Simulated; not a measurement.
# MgH2 (Pbcn): H_i (6-fold void), q = −1

How does the lattice of MgH2 (Pbcn) respond to H_i (6-fold void) at charge −1, and which states lie at the filling edge? The model is a cell of 96 host atoms with 1 H put in.

Calculated with an electronic-structure code; plane-wave PAW DFT, PBEsol; relaxation and single points of a defect supercell at fixed charge in a uniform background.

## Step 1: The starting structure

The cell holds 97 atoms: 32 Mg and 65 H. Cell: a = 8.952 Å, b = 10.787 Å, c = 9.789 Å, α = 90.0°, β = 90.0°, γ = 90.0°. It derives from MgH2 (space group Pbcn). Nearest the centre at fractional (0.255, 0.313, 0.118): H97 at 0.00 Å, H10 at 1.93 Å, H11 at 1.93 Å, H19 at 1.93 Å, H8 at 1.96 Å, H5 at 1.97 Å, H6 at 2.10 Å, Mg50 at 2.21 Å. The cell carries charge −1.

Screening for the image-charge correction: ε∞ = (4.23, 4.33, 4.34), ε0 = (11.82, 11.40, 11.83), from a response run on this crystal (DFPT, PBEsol) at that run's own cell.

The cell's shortest repeat is 9.0 Å.

## Step 2: Relaxing the atoms, PBEsol

Each atom starts 0.05 Å or so off its site in a random direction. Forces are taken at one point at (¼, ¼, ¼). The cell holds 1 electron more than the neutral one, with a uniform background that keeps it neutral on the whole.

qm1.relax/input.yaml reads:

```yaml
crystal:
  lattice:
    - [4.47603151, 0.0, 0.0]
    - [0.0, 5.39366888, 0.0]
    - [0.0, 0.0, 4.89464524]
  atoms:
    - { symbol: Mg, position: [0.5, 0.83046813, 0.75] }
    - { symbol: Mg, position: [0.0, 0.66953187, 0.25] }
    - { symbol: Mg, position: [0.5, 0.16953187, 0.25] }
    - { symbol: Mg, position: [0.0, 0.33046813, 0.75] }
    - { symbol: H, position: [0.72999586, 0.8939272, 0.42110026] }
    - { symbol: H, position: [0.22999586, 0.6060728, 0.57889974] }
    - { symbol: H, position: [0.77000414, 0.6060728, 0.92110026] }
    - { symbol: H, position: [0.27000414, 0.8939272, 0.07889974] }
    - { symbol: H, position: [0.72999586, 0.1060728, 0.92110026] }
    - { symbol: H, position: [0.22999586, 0.3939272, 0.07889974] }
    - { symbol: H, position: [0.77000414, 0.3939272, 0.42110026] }
    - { symbol: H, position: [0.27000414, 0.1060728, 0.57889974] }
  supercell: [2, 2, 2]
  defects:
    - { interstitial: { symbol: H, position: [0.255245, 0.312517, 0.117959] } }
total_charge: -1
basis:
  ecutwfc: 420
  xc_grid: 2
hamiltonian:
  xc: pbesol
kpoints:
  mp_grid: { grid: [1, 1, 1], shift: [0.25, 0.25, 0.25] }
scf:
  occupations: { method: fixed }
  max_iter: 60
output:
  forces: true
  charged_corrections: { epsilon: [4.23, 4.33, 4.34], static_epsilon: [11.82, 11.4, 11.83] }
relax:
  f_tol: 0.02
  max_steps: 80
  random_displacement: { amplitude: 0.05, seed: 8053 }
checkpoint:
  write: "../qm1.relax.run"
  compress: false
  write_wavefunctions: true
  write_every: 100000
```

Started as:

```
$ dft run input.yaml --threads 4 --pin off --max-ram 7536MiB --backend cpu --events-out ev --progress --plain --runs-dir out
```

Numbers of over 12 decimals in the logs are rounded to 6 here.

The program printed:

```text
[... repeated set-up lines and file paths are left out, and long positions are rounded to six places ...]
Engine: dft, aarch64-unknown-linux-gnu
Pseudopotentials: kind: paw
Pseudopotential: Mg, paw, valence charge 10, recommended cutoff 420 eV (normal), Mg.paw
Pseudopotential: H, paw, valence charge 1, recommended cutoff 420 eV (normal), H.paw
Functional definition: PBEsol
  exchange = pbesol_x
  correlation = pbesol_c
Crystal: 97 atoms, lattice volume = 945.341 Å³
Basis set: ecut = 420 eV, 18469 PW (Γ), exchange–correlation on 120×150×144 points (8 copies of the dense FFT grid, shifted against one another)
Bands: 290, of which v1, the nominal top of the filled ones, is band 193 counted from 1 (192 counted from 0)
Symmetry: 1 space group operations
k-points: 1
Non-local potential: Mg, projectors of the file, l = 0: 3, l = 1: 2, l = 2: 1
Non-local potential: H, projectors of the file, l = 0: 2, l = 1: 1
PAW form: soft (Blöchl's): semilocal exchange-correlation on the pseudo side does not see the compensation charge
PAW frozen core: Mg, regenerated for the run's functional, and the local potential with it (the file was generated under x = pbe(κ = 0.804, μ = 0.219515), c = pbe(β = 0.066725))
PAW one-centre angular grid: Mg, 110 points (default); XC on 64 Gauss nodes
PAW one-centre angular grid: H, 110 points (default); XC on 64 Gauss nodes
Initial density: superposition of atomic densities (neutral atoms scaled as one to the charged cell's electrons: chi_scale 0, normalization atom), corrected by the library's trained network
Initial wavefunctions: pseudopotential atomic-orbital guess
Functional: x = pbesol(κ = 0.804, μ = 0.123457), c = pbesol(β = 0.046)
SCF iter   1: F=—  HF=-62213.463409 eV  |F-HF|=—  |Δ(HF+E_count)|=         —  Δρ=1.28e-2  dr2=2.15e0  ethr=1.77e-3  ⟨swp⟩=5.0  Hψ=813  notcnv=0  defer=95
preconditioner: auto → Resta (q_TF=auto, 2.350 Å⁻¹)  ε∞=2.6  [insulator: Δε(μ)=1.951 eV  Ē_g=10.890 eV  n_scr=208 (ndim 8)  ℏωp=13.8 eV  f_vac=0.000  ε∞_Penn≈2.6]
SCF iter   2: F=—  HF=-62212.801263 eV  |F-HF|=—  |Δ(HF+E_count)|=   6.62e-1  Δρ=5.28e-3  dr2=2.64e-1  ethr=5.57e-4  ⟨swp⟩=3.0  Hψ=303  notcnv=0  defer=95
SCF iter   3: F=—  HF=-62212.729252 eV  |F-HF|=—  |Δ(HF+E_count)|=   7.20e-2  Δρ=1.49e-3  dr2=2.17e-2  ethr=6.83e-5  ⟨swp⟩=4.0  Hψ=454  notcnv=0  defer=95
SCF iter   4: F=—  HF=-62212.726547 eV  |F-HF|=—  |Δ(HF+E_count)|=   2.71e-3  Δρ=2.20e-4  dr2=1.32e-3  ethr=5.62e-6  ⟨swp⟩=3.0  Hψ=263  notcnv=0  defer=95
SCF iter   5: F=—  HF=-62212.726364 eV  |F-HF|=—  |Δ(HF+E_count)|=   1.82e-4  Δρ=1.09e-4  dr2=2.87e-4  ethr=3.41e-7  ⟨swp⟩=3.0  Hψ=373  notcnv=0  defer=95
SCF iter   6: F=—  HF=-62212.726306 eV  |F-HF|=—  |Δ(HF+E_count)|=   5.79e-5  Δρ=3.20e-5  dr2=2.17e-5  ethr=7.42e-8  ⟨swp⟩=3.0  Hψ=235  notcnv=0  defer=95
SCF iter   7: F=-62212.726301 eV  HF=-62212.726302 eV  |F-HF|=4.50e-7  |Δ(HF+E_count)|=   4.86e-6  Δρ=5.20e-6  dr2=7.43e-7  ethr=2.59e-9  ⟨swp⟩=5.0  Hψ=710  notcnv=0
SCF 1 converged in 7 iterations: F = -62212.726301 eV  dr2 = 7.43e-7
  greatest PAW one-centre occupation: 1.000 electrons in one spin orbital (limit 2), on the Mg atom at site 48 (counted from 0), in its partial waves of l = 0
relax step   1: F+E_penalty+E_count = -62212.72630114 eV  Δ(F+E_penalty+E_count) = +0.000e0 eV  max|allowed force component| = 8.925e-1 eV/Å  Δτ_max = 0.0000 Å  (7 SCF iters, dr2 threshold 1.00e-5 eV, accepted)
[... the SCF cycles and remarks between the steps are left out from here to the last step ...]
relax step   2: F+E_penalty+E_count = -62213.99387812 eV  Δ(F+E_penalty+E_count) = -1.268e0 eV  max|allowed force component| = 3.480e-1 eV/Å  Δτ_max = 0.1949 Å  (5 SCF iters, dr2 threshold 4.98e-5 eV, accepted)
relax step   3: F+E_penalty+E_count = -62214.34304754 eV  Δ(F+E_penalty+E_count) = -3.492e-1 eV  max|allowed force component| = 2.081e-1 eV/Å  Δτ_max = 0.1956 Å  (5 SCF iters, dr2 threshold 7.57e-6 eV, accepted)
relax step   4: F+E_penalty+E_count = -62214.45374736 eV  Δ(F+E_penalty+E_count) = -1.107e-1 eV  max|allowed force component| = 1.580e-1 eV/Å  Δτ_max = 0.2000 Å  (5 SCF iters, dr2 threshold 6.59e-6 eV, accepted)
relax step   5: F+E_penalty+E_count = -62214.52850159 eV  Δ(F+E_penalty+E_count) = -7.475e-2 eV  max|allowed force component| = 1.848e-1 eV/Å  Δτ_max = 0.1955 Å  (5 SCF iters, dr2 threshold 8.92e-6 eV, accepted)
relax step   6: F+E_penalty+E_count = -62214.60804023 eV  Δ(F+E_penalty+E_count) = -7.954e-2 eV  max|allowed force component| = 1.186e-1 eV/Å  Δτ_max = 0.2000 Å  (5 SCF iters, dr2 threshold 1.97e-5 eV, accepted)
relax step   7: F+E_penalty+E_count = -62214.66776039 eV  Δ(F+E_penalty+E_count) = -5.972e-2 eV  max|allowed force component| = 4.805e-2 eV/Å  Δτ_max = 0.1943 Å  (5 SCF iters, dr2 threshold 5.80e-6 eV, accepted)
SCF iter   1: F=—  HF=-62214.673821 eV  |F-HF|=—  |Δ(HF+E_count)|=         —  Δρ=1.33e-3  dr2=1.20e-2  ethr=3.06e-5  ⟨swp⟩=5.0  Hψ=431  notcnv=0  defer=95
SCF iter   2: F=—  HF=-62214.671628 eV  |F-HF|=—  |Δ(HF+E_count)|=   2.19e-3  Δρ=7.14e-4  dr2=3.62e-3  ethr=3.10e-6  ⟨swp⟩=2.0  Hψ=299  notcnv=0  defer=95
SCF iter   3: F=—  HF=-62214.670718 eV  |F-HF|=—  |Δ(HF+E_count)|=   9.10e-4  Δρ=3.96e-5  dr2=1.01e-5  ethr=9.38e-7  ⟨swp⟩=2.0  Hψ=263  notcnv=0  defer=92
SCF iter   4: F=—  HF=-62214.670633 eV  |F-HF|=—  |Δ(HF+E_count)|=   8.54e-5  Δρ=1.09e-5  dr2=6.99e-7  ethr=2.63e-9  ⟨swp⟩=2.0  Hψ=336  notcnv=0  defer=92
SCF iter   5: F=-62214.670633 eV  HF=-62214.670633 eV  |F-HF|=2.28e-9  |Δ(HF+E_count)|=   3.26e-7  Δρ=1.42e-6  dr2=1.64e-8  ethr=2.59e-11  ⟨swp⟩=4.0  Hψ=745  notcnv=0
SCF 8 converged in 5 iterations: F = -62214.670633 eV  dr2 = 1.64e-8
relax step   8: F+E_penalty+E_count = -62214.67063289 eV  Δ(F+E_penalty+E_count) = -2.873e-3 eV  max|allowed force component| = 4.857e-3 eV/Å  Δτ_max = 0.0429 Å  (5 SCF iters, accepted)
NSCF: frozen V_eff on 1 k-points
the band table was solved once a step of the walk had ended and its energy, with any forces and stress, was formed, with the checks that follow a solve (1319 applications of the Hamiltonian). They found nothing against the state; [...]
SCF converged after 5 iterations
Free energy (F): -62214.670633 eV
Harris-Foulkes:  -62214.670633 eV  (|F-HF|=2.28e-9)
Internal energy: -62214.670633 eV  (E = F + TS)
E sigma→0 (E₀):  -62214.670633 eV
Fermi energy:    3.208500 eV
--- Per-component energies (eV) ---
  E_band       = -11868.384751
  E_kinetic    = 3333.197519
  E_local      = -54499.234076  (includes V_loc(G=0)·N_el)
  E_nonlocal   = 3156.745332
  E_hartree    = 19495.501361
  E_xc         = -1513.109606
  E_vxc        = -1966.833879  (∫ρ·V_xc dr)
  E_paw        = -9023.385926  (= ΣΔE_a)
  E_vpaw       = -883.184467  (= ΣTr[D̂ρ^β])
  E_aug_tail   = -0.080102  (compensation charges beyond the density's cutoff)
  E_ewald      = -23166.188726
  E_core_change = 1.883593  (= ΣΔE_core)
  E_smearing   = -0.000000  (= −TS)
  E_closure    = -0.000000  (closes the sum)
  E_deformation_potential = -10.380796  (in the stress; not in F)
  Σ components = -62214.670633   (vs F -62214.670633, Δ=0.00e0)
--- Forces (eV/Å), atoms counted from 1 ---
  atom   1  Mg    -0.00047005    -0.00230872     0.00120259
  atom   2  Mg    -0.00149468    -0.00485728     0.00124642
  atom   3  Mg     0.00008066     0.00242102    -0.00038333
  [... 1 atom left out ...]
  atom   5  H      0.00097883     0.00328722     0.00345293
  atom   6  H     -0.00041003    -0.00000656     0.00120989
  [... 1 atom left out ...]
  atom   8  H      0.00303176    -0.00260620    -0.00010729
  [... 1 atom left out ...]
  atom  10  H      0.00331829     0.00409984     0.00073203
  atom  11  H     -0.00190303     0.00239890    -0.00187749
  [... 7 atoms left out ...]
  atom  19  H     -0.00368382    -0.00042707     0.00442310
  [... 30 atoms left out ...]
  atom  50  Mg     0.00324436    -0.00151153     0.00104648
  [... 46 atoms left out ...]
  atom  97  H     -0.00221756    -0.00206640     0.00171091
  max |Σ_I F_I| component: 4.38e-5 eV/Å
--- Charged-cell corrections in eV (Makov–Payne, q = -1.000 e, ε = [11.820, 11.400, 11.830]) ---
  F (periodic)     = -62214.670633  (uncorrected; the corrections below are reported, never added to it)
  E_corr1          = +0.176251  (monopole, q²α_M/2ε̄L, of the cell on which ε is isotropic)
  F Makov-Payne    = -62214.494382  (F + E_corr1; no measured alignment; for a localised charge, not one spread in a band: unchecked)
  no potential alignment in this run, which stands beside a crystal: run the host's input off dft write-host-input, and read the two finished runs by dft place-levels (neither reads a slab, a wire or a sheet, whose cell leaves a vacuum)
--- Band table (eV) ---
  k-point 0: bands = ["-71.2079", "-71.1901", "-71.1756", "-71.1518", [... 282 left out ...] "13.2221", "13.3774", "13.4310", "13.4962"]
--- Relaxed structure (8 steps of the walk, 8 accepted, 0 SCFs on fresh bases) ---
  F+E_penalty+E_count = -62214.67063289 eV   max|allowed force component| = 4.857e-3 eV/Å
  atoms:
    - { symbol: Mg, position: [0.257802, 0.414840, 0.373507] }
    - { symbol: Mg, position: [0.022970, 0.346078, 0.123362] }
    - { symbol: Mg, position: [0.249292, 0.084043, 0.125339] }
    [... 1 atom left out ...]
    - { symbol: H, position: [0.412144, 0.478373, 0.252228] }
    - { symbol: H, position: [0.112619, 0.303412, 0.300533] }
    [... 1 atom left out ...]
    - { symbol: H, position: [0.077092, 0.486420, -0.003251] }
    [... 1 atom left out ...]
    - { symbol: H, position: [0.119030, 0.198775, 0.036883] }
    - { symbol: H, position: [0.378817, 0.199692, 0.213768] }
    [... 7 atoms left out ...]
    - { symbol: H, position: [0.394471, 0.303246, 0.943640] }
    [... 30 atoms left out ...]
    - { symbol: Mg, position: [0.474434, 0.344069, 0.124606] }
    [... 46 atoms left out ...]
    - { symbol: H, position: [0.248964, 0.388986, 0.112757] }
```

Run time: 86 s. Hardware: 4 threads of Arm Neoverse V1, shared host; peak memory 1.7 GiB; 4.9 min of CPU time.

Relaxation path:

```
step  energy less that of the first step (eV)  largest force component (eV/Å)
   1                                   0.0000                          0.8925
   2                                  -1.2676                          0.3480
   3                                  -1.6167                          0.2081
   4                                  -1.7274                          0.1580
   5                                  -1.8022                          0.1848
   6                                  -1.8817                          0.1186
   7                                  -1.9415                          0.0480
   8                                  -1.9443                          0.0049
```

The atoms that moved most (Å, from the sites as typed, ahead of the random displacement, the mean shift of all atoms taken out):

```
atom      dx     dy      dz  length
 H97  -0.054  0.822  -0.056   0.826
  H8  -0.516  0.423  -0.423   0.790
  H5   0.425  0.336   0.403   0.675
 H93  -0.245  0.110  -0.089   0.283
Mg50  -0.226  0.098  -0.009   0.247
 Mg2   0.208  0.120  -0.021   0.241
 H84   0.179  0.079   0.067   0.207
 H19   0.087  0.000  -0.170   0.191
```

The largest force component ends at 0.0049 eV/Å, within the tolerance of 0.02 eV/Å. The energy fell by 1.94 eV, counted from the randomly displaced start.

Neighbours of H97 at the end:

```
atom  distance (Å)
Mg27         2.041
 Mg2         2.078
Mg50         2.079
  H8         2.182
  H5         2.220
Mg13         2.256
 H19         2.301
  H6         2.392
```

[end of part 1 of 2]

[Logs are printed without paths, hosts, clocks, repeated set-up lines and the standing remarks that a program may print on its own settings, such as how far it seeks lower states.]

[Hosts, paths, dates, database ids (printed as entryN), source tags and the programs' standing remarks are cut or masked in the printed files.]

[A defect's name tells the site on which it was built; relaxed atoms can leave that site.]

[For some hosts the program warned that the k-mesh of the response run may be too coarse for force constants and the static dielectric constant; such warnings are not shown here.]
